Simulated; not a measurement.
Entries from a set of simulations; values are calculated unless marked as measured.

**KMgH3 (Pm-3m): phonons and vibrational spectra**

It takes space group Pm-3m (No. 221, cubic). Conventional cell: a = 3.914 Å, b = 3.914 Å, c = 3.914 Å, α = 90.00°, β = 90.00°, γ = 90.00°. Nearest to K lie 12 H at 2.77 Å. Mg has 6 H at 1.96 Å nearest. Nearest to H lie 2 Mg at 1.96 Å and 4 K at 2.77 Å and 8 H at 2.77 Å. Farther neighbours are not listed.

```xyz
5
Lattice="3.9142 0.0000 0.0000 0.0000 3.9142 0.0000 0.0000 0.0000 3.9142" Properties=species:S:1:pos:R:3 pbc="T T T"
K     0.0000    0.0000    0.0000
Mg    1.9571    1.9571    1.9571
H     0.0000    1.9571    1.9571
H     1.9571    0.0000    1.9571
H     1.9571    1.9571    0.0000
```

```yaml
method: DFT LDA, scalar-relativistic, plane waves, PseudoDojo norm-conserving pseudopotentials
program: unnamed code
settings_of_one_run: cutoff 1142.88 eV, 8×8×8 k-mesh, fixed occupations
cost: 1 run, 7.4 min in all on 4 threads of Arm Neoverse N1, shared host (the runs of this entry)
notes: With the macroscopic field of the longitudinal modes the top of the zone-centre spectrum lies at 1366 cm⁻¹, against 1271 cm⁻¹ without it. These are harmonic frequencies at zero temperature: anharmonic shifts, linewidths and thermal expansion are left out.
space_group_within_0p01_a: Pm-3m
volume_per_atom: 12.0 Å³
gap_on_the_k_mesh: 2.33 eV
highest_optical_mode_at_the_zone_centre_no_lo_to_term: 1271 cm⁻¹
top_of_the_zone_centre_spectrum_with_the_field: 1366 cm⁻¹
lowest_optical_zone_centre_mode: 196 cm⁻¹
mean_high_frequency_dielectric_constant: 3.81
mean_static_dielectric_constant: 9.00
largest_born_charge_third_of_the_trace: 1.84 e
imaginary_modes_at_gamma_the_only_wavevector_solved: none
```

The structure is stable against zone-centre distortions, since no mode there is imaginary; other wavevectors were not solved, so zone-boundary instabilities are untested. Without the field, the optical modes at Γ span 196 to 1271 cm⁻¹.

[Logs are printed without paths, hosts, clocks, repeated set-up lines and the standing remarks that a program may print on its own settings, such as how far it seeks lower states.]

[Hosts, paths, dates, database ids (printed as entryN), source tags and the programs' standing remarks are cut or masked in the printed files.]
